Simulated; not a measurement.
## NiF3: parallel and opposed starts: cost of one run

LDA with U = 6 eV on Ni d; plane-wave spin-polarised DFT, collinear, default PAW files, self-consistent single point. The cell holds 8 atoms.

An open shell under U can end in several orbital states, so this order is run again from the occupation matrices of the lowest run so far.

input.yaml

```yaml
crystal:
  lattice:
    - [3.2176451714, 0.0, 0.0]
    - [-0.0329965736, 5.2895737318, 0.0]
    - [-1.1913428882, -2.3500417053, 7.2093084197]
  atoms:
    - { symbol: Ni, position: [0.0, 0.0, 0.0], spin: 2.0 }
    - { symbol: Ni, position: [0.5, 0.5, 0.0], spin: -2.0 }
    - { symbol: F, position: [0.054162, 0.393979, 0.131981] }
    - { symbol: F, position: [0.771843, 0.484962, 0.467063] }
    - { symbol: F, position: [0.450328, 0.1046, 0.864563] }
    - { symbol: F, position: [0.945838, 0.606021, 0.868019] }
    - { symbol: F, position: [0.228157, 0.515038, 0.532937] }
    - { symbol: F, position: [0.549672, 0.8954, 0.135437] }
magnetization:
  spin_polarized: true
kpoints:
  mp_grid: { grid: [8, 6, 4] }
hamiltonian:
  xc: lda
  hubbard:
    occupation_matrices:
      a0_more:
        matrix:
          - [0.998, 0.0, 0.0, 0.0, 0.0]
          - [0.0, 0.998, 0.0, 0.0, 0.0]
          - [0.0, 0.0, 0.998, 0.0, 0.0]
          - [0.0, 0.0, 0.0, 0.998, 0.0]
          - [0.0, 0.0, 0.0, 0.0, 0.998]
      a0_less:
        matrix:
          - [0.9975, -0.0006, -0.008, -0.0068, -0.0004]
          - [-0.0006, 0.4431, -0.0009, -0.0008, -0.4267]
          - [-0.008, -0.0009, 0.4951, -0.4288, 0.0014]
          - [-0.0068, -0.0008, -0.4288, 0.6323, 0.0012]
          - [-0.0004, -0.4267, 0.0014, 0.0012, 0.6698]
      a1_more:
        matrix:
          - [0.998, 0.0, 0.0, 0.0, 0.0]
          - [0.0, 0.998, 0.0, 0.0, 0.0]
          - [0.0, 0.0, 0.998, 0.0, 0.0]
          - [0.0, 0.0, 0.0, 0.998, 0.0]
          - [0.0, 0.0, 0.0, 0.0, 0.998]
      a1_less:
        matrix:
          - [0.9974, 0.0001, 0.0055, 0.0048, 0.0001]
          - [0.0001, 0.4557, 0.0028, 0.0097, -0.4288]
          - [0.0055, 0.0028, 0.4876, -0.4279, -0.0066]
          - [0.0048, 0.0097, -0.4279, 0.6391, 0.0003]
          - [0.0001, -0.4288, -0.0066, 0.0003, 0.6589]
    sites:
      - { site: 0, l: d, u_eff: 6.0, starting_ns: [{ spin: up, occupation_matrix: a0_more }, { spin: down, occupation_matrix: a0_less }] }
      - { site: 1, l: d, u_eff: 6.0, starting_ns: [{ spin: up, occupation_matrix: a1_less }, { spin: down, occupation_matrix: a1_more }] }
    projectors: ortho-atomic
scf:
  occupations: { method: fermi_dirac, width: 0.1 }
  lower_state_search: "off"
checkpoint:
  write: ground.run
  compress: false
  write_wavefunctions: false
  write_every: 100000
```

Launch:

```console
$ dft run input.yaml --threads 4 --pin off --max-ram 8192MiB --backend cpu --events-out ev --progress --plain --runs-dir out
```

The cutoff in use is 420 eV. For reference, a run of the same kind (16 atoms, 52 k-points, 99 bands, 4,787 plane waves and two spins; 23 SCF cycles) took 2.3 min and 2.2 GiB on the same hardware.

**Question.** How long does this run take on 4 threads of Arm Neoverse V2, shared host, and how much memory does it need?

A cutoff of 420 eV is a sphere of radius 10.5 Å⁻¹, so a cell of 123 Å³ holds about V·G³/6π² = 2,398 plane waves. Symmetry cuts the 8×6×4 mesh from 192 to 100 points. The run has 100 k-points, 50 bands, 2,403 plane waves and two spins. Taking the work of a cycle as k-points × spins × bands × plane waves, that is 0.49 times the reference, or 68 s at the reference's 23 cycles. The run needed 20 SCF cycles, which makes it about 60 s. One copy of the wavefunctions takes 0.36 GiB at 16 bytes a coefficient, against 0.73 GiB in the reference; grids, projectors and work arrays come on top. Measured: about 31 s, with a peak of 1.2 GiB. The run was quicker than this simple count says.

[Logs and program files are shortened in this print: banners, set-up blocks, solver, clock and traceback lines can be left out without a mark of their own.]

[Logs are printed without paths, hosts, clocks, repeated set-up lines and the standing remarks that a program may print on its own settings, such as how far it seeks lower states.]

[Hosts, paths, dates, database ids (printed as entryN), source tags and the programs' standing remarks are cut or masked in the printed files.]

[Where a cell is said to come from a database of computed structures, the database is the Materials Project.]
